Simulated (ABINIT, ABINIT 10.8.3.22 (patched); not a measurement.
**A GW run on TlBr (Pm-3m) in ABINIT, with inputs changed**

What do changed inputs do to GW on TlBr (Pm-3m)?

Calculated with ABINIT 10.8.3.22 (patched build); PBE and many-body steps on it, plane waves.

## (1) Starting point

It takes space group Pm-3m (No. 221, cubic). Conventional cell: a = 3.980 Å, b = 3.980 Å, c = 3.980 Å, α = 90.00°, β = 90.00°, γ = 90.00°. Nearest to Tl lie 8 Br at 3.45 Å. Nearest to Br lie 8 Tl at 3.45 Å. Farther neighbours and most contacts between anions are not listed.

Structure file:

```cif
data_structure
_symmetry_space_group_name_H-M 'P 1'
_symmetry_Int_Tables_number 1
_cell_length_a 3.9800
_cell_length_b 3.9800
_cell_length_c 3.9800
_cell_angle_alpha 90.000
_cell_angle_beta 90.000
_cell_angle_gamma 90.000
_cell_volume 63.04
loop_
_atom_site_label
_atom_site_type_symbol
_atom_site_fract_x
_atom_site_fract_y
_atom_site_fract_z
_atom_site_occupancy
Tl1 Tl 0.00000 0.00000 0.00000 1
Br2 Br 0.50000 0.50000 0.50000 1
```

The cell and positions come from the Crystallography Open Database and are kept as given unless a step says otherwise. Spin-orbit coupling is left out unless a step names it.

## (2) Screening, 2×2×2 mesh, 57 bands, screening to 122.5 eV

This step: ABINIT 10.8.3.22 (patched build); RPA screening on PBE, plane waves, norm-conserving pseudopotentials.

The RPA dielectric matrix is built and inverted for each q.

File run.abi:

```
acell 3*1.0 Angstrom
rprim 
  3.980000000000 0.000000000000 0.000000000000
  0.000000000000 3.980000000000 0.000000000000
  0.000000000000 0.000000000000 3.980000000000
ntypat 2
znucl 81 35
natom 2
typat 1 2
xred 
  0.000000000000 0.000000000000 0.000000000000
  0.500000000000 0.500000000000 0.500000000000
pp_dirpath "pseudos"
pseudos "Tl.upf, Br.upf"
ecut 27
ngkpt 2 2 2
nshiftk 1
shiftk 0 0 0
kptopt 1
chksymbreak 0
istwfk *1
occopt 1
irdwfk 1
optdriver 3
nband 57
ecuteps 4.5
inclvkb 2
awtr 1
symchi 1
indata_prefix "in"
outdata_prefix "out"
tmpdata_prefix "tmp"
```

Command:

```
$ abinit run.abi > log
```

Output:

```text
.Version 10.8.3.22 of ABINIT. v10.8.2 released Aug 2026.

 Symmetries : space group Pm -3 m (#221); Bravais cP (primitive cubic)
[... echo of the input left out ...]
== DATASET  1 ==================================================================
-   mpi_nproc: 1, omp_nthreads: -1 (-1 if OMP is not activated)

--- !DatasetInfo
iteration_state: {dtset: 1, }
dimensions: {natom: 2, nkpt: 4, mband: 57, nsppol: 1, nspinor: 1, nspden: 1, mpw: 2897, }
cutoff_energies: {ecut:  27.0, pawecutdg:  -1.0, }
electrons: {nelect:   2.00000000E+01, charge:   0.00000000E+00, occopt:   1.00000000E+00, tsmear:   1.00000000E-02, }

 SCREENING: Calculation of the susceptibility and dielectric matrices

 Based on a program developped by R.W. Godby, V. Olevano, G. Onida, and L. Reining.
 Incorporated in ABINIT by V. Olevano, G.-M. Rignanese, and M. Torrent.
.Using double precision arithmetic ; gwpc =  8

[... cell and pseudopotentials left out ...]
--------------------------------------------------------------------------------

 ==== K-mesh for the wavefunctions ====
 Number of points in the irreducible wedge :     4
[... list of points left out ...]
 Together with 48 symmetry operations and time-reversal symmetry
 yields     8 points in the full Brillouin Zone.

 ==== Q-mesh for the screening function ====
 Number of points in the irreducible wedge :     4
[... list of points left out ...]
 Together with 48 symmetry operations and time-reversal symmetry
 yields     8 points in the full Brillouin Zone.

 setmesh: FFT mesh size selected  =    25x   25x   25
          total number of points  =        15625

 vcoul_init : cutoff-mode = AUXILIARY_FUNCTION
 q-points for optical limit:   1
     1)      0.000010    0.000020    0.000030

- screening: taking advantage of time-reversal symmetry
- Maximum band index for partially occupied states nbvw = 10
- Remaining bands to be divided among processors   nbcw = 47
- Number of bands treated by each node ~47

 Number of electrons calculated from density =   20.0000; Expected =   20.0000
 average of density, n =  0.047009
 r_s =    1.7189
 omega_plasma =   20.9145 [eV]

 calculating chi0 at frequencies [eV] :
  1    0.000000E+00    0.000000E+00
  2    0.000000E+00    2.091451E+01

--------------------------------------------------------------------------------
  q-point number  1        q = ( 0.000000, 0.000000, 0.000000) [r.l.u.]
--------------------------------------------------------------------------------
[... chi0 elements left out ...]
 For q-point:  0.000010 0.000020 0.000030
  dielectric constant =  15.9757
  dielectric constant without local fields =  18.1779

  Average fulfillment of the sum rule on Im[epsilon] for q-point    1 :     67.55  [%]
[... wings left out ...]
  q-point number  2        q = ( 0.500000, 0.000000, 0.000000) [r.l.u.]
--------------------------------------------------------------------------------
[... chi0 elements left out ...]
  Average fulfillment of the sum rule on Im[epsilon] for q-point    2 :     86.43  [%]

 [... 2 further q-points ...]
```

Run time: 4.8 s. Hardware: 1 MPI rank of Arm Neoverse V2, shared host; peak memory 0.13 GiB.

Numbers from this step:

```
ε∞ with local fields, on this mesh, along the program's q direction : 15.98
the same without local fields                                       : 18.18
plasma frequency                                                    : 20.91 eV
plane waves in the screening matrix                                 : 179
```

Local fields lower ε∞ by 12 %. On a Γ-centred mesh this coarse the value itself is usually too large, while a short band sum pulls it down.

## (3) Base

The self-energy is evaluated for the states that the input lists, and the levels follow from it, in one-shot runs by the linearised quasiparticle equation.

This step: G0W0 on PBE, plane waves, norm-conserving pseudopotentials.

run.abi: that of step 2 with these lines changed.

```diff
@@ -23,8 +23,17 @@
 irdwfk 1
-optdriver 3
+optdriver 4
 nband 57
+gwcalctyp 0
+ecutsigx 27
+symsigma 1
+nkptgw 2
+kptgw 
+  0.5000000000 0.0000000000 0.0000000000
+  0.0000000000 0.0000000000 0.0000000000
+bdgw 
+  8 13
+  8 12
 ecuteps 4.5
-inclvkb 2
-awtr 1
-symchi 1
+irdscr 1
+ppmodel 1
 indata_prefix "in"
```

Command:

```
$ abinit run.abi > log
```

Output:

```text
.Version 10.8.3.22 of ABINIT. v10.8.2 released Aug 2026.

 Symmetries : space group Pm -3 m (#221); Bravais cP (primitive cubic)
[... echo of the input left out ...]
== DATASET  1 ==================================================================
-   mpi_nproc: 1, omp_nthreads: -1 (-1 if OMP is not activated)

--- !DatasetInfo
iteration_state: {dtset: 1, }
dimensions: {natom: 2, nkpt: 4, mband: 57, nsppol: 1, nspinor: 1, nspden: 1, mpw: 2897, }
cutoff_energies: {ecut:  27.0, pawecutdg:  -1.0, }
electrons: {nelect:   2.00000000E+01, charge:   0.00000000E+00, occopt:   1.00000000E+00, tsmear:   1.00000000E-02, }

 SIGMA: Calculation of the GW corrections

 Based on a program developped by R.W. Godby, V. Olevano, G. Onida, and L. Reining.
 Incorporated in ABINIT by V. Olevano, G.-M. Rignanese, and M. Torrent.
.Using double precision arithmetic ; gwpc =  8

[... cell and pseudopotentials left out ...]
--------------------------------------------------------------------------------

 ==== K-mesh for the wavefunctions ====
 Number of points in the irreducible wedge :     4
[... list of points left out ...]
 Together with 48 symmetry operations and time-reversal symmetry
 yields     8 points in the full Brillouin Zone.

 ==== Q-mesh for screening function ====
 Number of points in the irreducible wedge :     4
[... list of points left out ...]
 Together with 48 symmetry operations and time-reversal symmetry
 yields     8 points in the full Brillouin Zone.

 vcoul_init : cutoff-mode = AUXILIARY_FUNCTION
 q-points for optical limit:   1
     1)      0.000010    0.000020    0.000030
 setmesh: FFT mesh size selected  =    36x   36x   36
          total number of points  =        46656

 Number of electrons calculated from density =   20.0000; Expected =   20.0000
 average of density, n =  0.047009
 r_s =    1.7189
 omega_plasma =   20.9145 [eV]

 === KS Band Gaps ===
  >>>> For spin  1
   Minimum direct gap =   1.8632 [eV], located at k-point      :   0.5000  0.0000  0.0000
   Fundamental gap    =   1.8632 [eV], Top of valence bands at :   0.5000  0.0000  0.0000
                                       Bottom of conduction at :   0.5000  0.0000  0.0000
 SIGMA fundamental parameters:
 PLASMON POLE MODEL  1
 number of plane-waves for SigmaX                 2897
 number of plane-waves for SigmaC and W            179
 number of plane-waves for wavefunctions          2897
 number of bands                                    57
 number of independent spin polarizations            1
 number of spinorial components                      1
 number of k-points in IBZ                           4
 number of q-points in IBZ                           4
 number of symmetry operations                      48
 number of k-points in BZ                            8
 number of q-points in BZ                            8
 number of frequencies for dSigma/dE                 9
 frequency step for dSigma/dE [eV]                0.25
 number of omega for Sigma on real axis              0
 max omega for Sigma on real axis  [eV]           0.00
 zcut for avoiding poles [eV]                     0.10

 EPSILON^-1 parameters (SCR file):
 dimension of the eps^-1 matrix on file            179
 dimension of the eps^-1 matrix used               179
 number of plane-waves for wavefunctions          2897
 number of bands                                    57
 number of q-points in IBZ                           4
 number of frequencies                               2
 number of real frequencies                          1
 number of imag frequencies                          1

 matrix elements of self-energy operator (all in [eV])

 Perturbative Calculation

--- !SelfEnergy_ee
iteration_state: {dtset: 1, }
kpoint     : [   0.500,    0.000,    0.000, ]
spin       : 1
KS_gap     :    1.863
QP_gap     :    2.362
Delta_QP_KS:    0.499
data: !SigmaeeData |
     Band     E0 <VxcDFT>   SigX SigC(E0)      Z dSigC/dE  Sig(E)    E-E0       E
        8   1.391 -13.101 -16.613   3.221   0.780  -0.282 -13.328  -0.227   1.164
        9   1.391 -13.101 -16.613   3.221   0.780  -0.282 -13.328  -0.227   1.164
       10   2.190 -13.375 -15.870   2.128   0.792  -0.262 -13.666  -0.290   1.900
       11   4.053  -8.537  -5.207  -3.074   0.815  -0.227  -8.328   0.209   4.262
       12   7.964  -9.384  -5.600  -3.263   0.811  -0.233  -8.962   0.422   8.386
       13   7.964  -9.384  -5.600  -3.263   0.811  -0.233  -8.962   0.422   8.386

--- !SelfEnergy_ee
iteration_state: {dtset: 1, }
kpoint     : [   0.000,    0.000,    0.000, ]
spin       : 1
KS_gap     :    8.318
QP_gap     :    9.137
Delta_QP_KS:    0.819
data: !SigmaeeData |
     Band     E0 <VxcDFT>   SigX SigC(E0)      Z dSigC/dE  Sig(E)    E-E0       E
        8   0.893 -12.426 -16.077   3.221   0.778  -0.286 -12.760  -0.335   0.558
        9   0.893 -12.426 -16.077   3.221   0.778  -0.286 -12.760  -0.335   0.558
       10   0.893 -12.426 -16.077   3.221   0.778  -0.286 -12.760  -0.335   0.558
       11   9.211  -7.982  -3.334  -4.049   0.809  -0.236  -7.497   0.485   9.695
       12   9.211  -7.982  -3.334  -4.049   0.809  -0.236  -7.497   0.485   9.695

== END DATASET(S) ==============================================================
================================================================================

 -outvars: echo values of variables after computation  --------
           etotal      0.0000000000E+00
            nband          57
             nkpt           4
          spgroup         221
 [... the other variables as echoed above ...]

 Calculation completed.
```

It took 6 s on 1 MPI rank; peak memory 0.14 GiB.

Numbers from this step:

```yaml
g0w0_gap_on_the_points_computed: 2.362 eV
starting_gap_on_the_mesh: 1.863 eV
k_of_the_valence_top: 0.5, 0, 0
k_of_the_conduction_bottom: 0.5, 0, 0
z_at_the_valence_top: 0.792
z_at_the_conduction_bottom: 0.815
least_direct_g0w0_gap_on_the_computed_points: 2.362 eV
```

The gap on the mesh goes from 1.86 eV to 2.36 eV, a correction of +0.50 eV.

## (4) Coulomb singularity

run.abi: that of step 3 with these lines changed.

```diff
@@ -38,2 +38,3 @@
 ppmodel 1
+gw_icutcoul 3
 indata_prefix "in"
```

Command:

```
$ abinit run.abi > log
```

Output:

```text
.Version 10.8.3.22 of ABINIT. v10.8.2 released Aug 2026.

 Symmetries : space group Pm -3 m (#221); Bravais cP (primitive cubic)
[... echo of the input left out ...]
== DATASET  1 ==================================================================
-   mpi_nproc: 1, omp_nthreads: -1 (-1 if OMP is not activated)

--- !DatasetInfo
iteration_state: {dtset: 1, }
dimensions: {natom: 2, nkpt: 4, mband: 57, nsppol: 1, nspinor: 1, nspden: 1, mpw: 2897, }
cutoff_energies: {ecut:  27.0, pawecutdg:  -1.0, }
electrons: {nelect:   2.00000000E+01, charge:   0.00000000E+00, occopt:   1.00000000E+00, tsmear:   1.00000000E-02, }

 SIGMA: Calculation of the GW corrections

 Based on a program developped by R.W. Godby, V. Olevano, G. Onida, and L. Reining.
 Incorporated in ABINIT by V. Olevano, G.-M. Rignanese, and M. Torrent.
.Using double precision arithmetic ; gwpc =  8

[... cell and pseudopotentials left out ...]
--------------------------------------------------------------------------------

 ==== K-mesh for the wavefunctions ====
 Number of points in the irreducible wedge :     4
[... list of points left out ...]
 Together with 48 symmetry operations and time-reversal symmetry
 yields     8 points in the full Brillouin Zone.

 ==== Q-mesh for screening function ====
 Number of points in the irreducible wedge :     4
[... list of points left out ...]
 Together with 48 symmetry operations and time-reversal symmetry
 yields     8 points in the full Brillouin Zone.

 vcoul_init : cutoff-mode = CRYSTAL
 q-points for optical limit:   1
     1)      0.000010    0.000020    0.000030
 setmesh: FFT mesh size selected  =    36x   36x   36
          total number of points  =        46656

 Number of electrons calculated from density =   20.0000; Expected =   20.0000
[...]
number of omega for Sigma on real axis              0
 max omega for Sigma on real axis  [eV]           0.00
 zcut for avoiding poles [eV]                     0.10

 EPSILON^-1 parameters (SCR file):
 dimension of the eps^-1 matrix on file            179
 dimension of the eps^-1 matrix used               179
 number of plane-waves for wavefunctions          2897
 number of bands                                    57
 number of q-points in IBZ                           4
 number of frequencies                               2
 number of real frequencies                          1
 number of imag frequencies                          1

 matrix elements of self-energy operator (all in [eV])

 Perturbative Calculation

--- !SelfEnergy_ee
iteration_state: {dtset: 1, }
kpoint     : [   0.500,    0.000,    0.000, ]
spin       : 1
KS_gap     :    1.863
QP_gap     :    2.352
Delta_QP_KS:    0.489
data: !SigmaeeData |
     Band     E0 <VxcDFT>   SigX SigC(E0)      Z dSigC/dE  Sig(E)    E-E0       E
        8   1.391 -13.101 -16.280   3.064   0.786  -0.273 -13.191  -0.090   1.302
        9   1.391 -13.101 -16.280   3.064   0.786  -0.273 -13.191  -0.090   1.302
       10   2.190 -13.375 -15.537   1.972   0.798  -0.253 -13.526  -0.151   2.039
[...]
--- !SelfEnergy_ee
iteration_state: {dtset: 1, }
kpoint     : [   0.000,    0.000,    0.000, ]
spin       : 1
KS_gap     :    8.318
QP_gap     :    9.132
Delta_QP_KS:    0.814
data: !SigmaeeData |
     Band     E0 <VxcDFT>   SigX SigC(E0)      Z dSigC/dE  Sig(E)    E-E0       E
[...]
11   9.211  -7.982  -3.334  -3.893   0.815  -0.228  -7.366   0.615   9.826
       12   9.211  -7.982  -3.334  -3.893   0.815  -0.228  -7.366   0.615   9.826

== END DATASET(S) ==============================================================
================================================================================

 -outvars: echo values of variables after computation  --------
           etotal      0.0000000000E+00
            nband          57
             nkpt           4
          spgroup         221
 [... the other variables as echoed above ...]

 Calculation completed.
```

It took 5.8 s on 1 MPI rank; peak memory 0.14 GiB.

Numbers from this step:

| Property | Result |
| --- | --- |
| G0W0 gap on the points computed | 2.353 eV |
| starting gap on the mesh | 1.863 eV |
| k of the valence top | 0.5, 0, 0 |
| k of the conduction bottom | 0.5, 0, 0 |
| Z at the valence top | 0.798 |
| Z at the conduction bottom | 0.821 |
| least direct G0W0 gap on the computed points | 2.353 eV |

Against G0W0 in ABINIT (2×2×2 mesh, 57 bands, screening to 122.5 eV, Godby-Needs plasmon pole), the gap moves by −0.009 eV.

## (5) Side by side

Times are wall times on 1 MPI rank of Arm Neoverse V2, shared host, good to a factor of about two. A run's time includes the screening step that it read.

```csv
run,mesh,bands,screening cutoff (eV),DFT gap (eV),gap on the mesh (eV),direct (eV),ε∞ used,time
base,2×2×2,57,122.5,1.863,2.362,2.362,15.98,11 s
Coulomb singularity,2×2×2,57,122.5,1.863,2.353,2.353,15.98,11 s
```

## (6) Outcome

| Quantity | Value |
| --- | --- |
| base | 2.362 eV |
| Coulomb singularity | 2.353 eV |
| known limits | not at the basis limit; exchange with frozen shells missing; no spin-orbit coupling; coarse k mesh |

Coulomb singularity: −0.009 eV against base (keys changed: gw_icutcoul). Bands and cutoff are finite, so the gap is not at the basis limit. The miss can reach some tenths of an eV and take either sign; the mesh is an error of its own. In the G0W0 runs levels were corrected at 2 k points alone, so a gap called «on the mesh» is the least over those, and an edge elsewhere would be missed. The 2×2×2 mesh is coarse for this cell, which bears on the long-range parts of exchange and screening. Where an edge is built on 6p states of lead, bismuth or thallium, scalar-relativistic gaps usually stand too wide, by a few tenths to over one eV. The norm-conserving file of at least one element keeps a d shell over frozen s and p shells of the same row. Exchange with those shells is missing from the self-energy, an error of 0.3 to 0.9 eV in cases checked, whose sign depends on which edge lies on those atoms. The many-body steps are scalar-relativistic: spin-orbit coupling is not in them.

[Paths, hosts, dates, memory and timing lines, banners, echoed tables and standing remarks are left out of the program output.]

[Logs are printed without paths, hosts, clocks, repeated set-up lines and the standing remarks that a program may print on its own settings, such as how far it seeks lower states.]

[Runs of the session that timed out or met a known fault of the program may be left out.]

[Hosts, paths, dates, database ids (printed as entryN), source tags and the programs' standing remarks are cut or masked in the printed files.]

[G0W0 gaps are taken among the corrected bands and points alone; a level outside them can change the order at an edge.]

[Where the unnamed code stands beside ABINIT at settings called matched, ABINIT's density can come from a denser mesh and the files from another edition; pairs whose starting gaps differed by over 0.03 eV were left out, so agreement reads better than it is.]
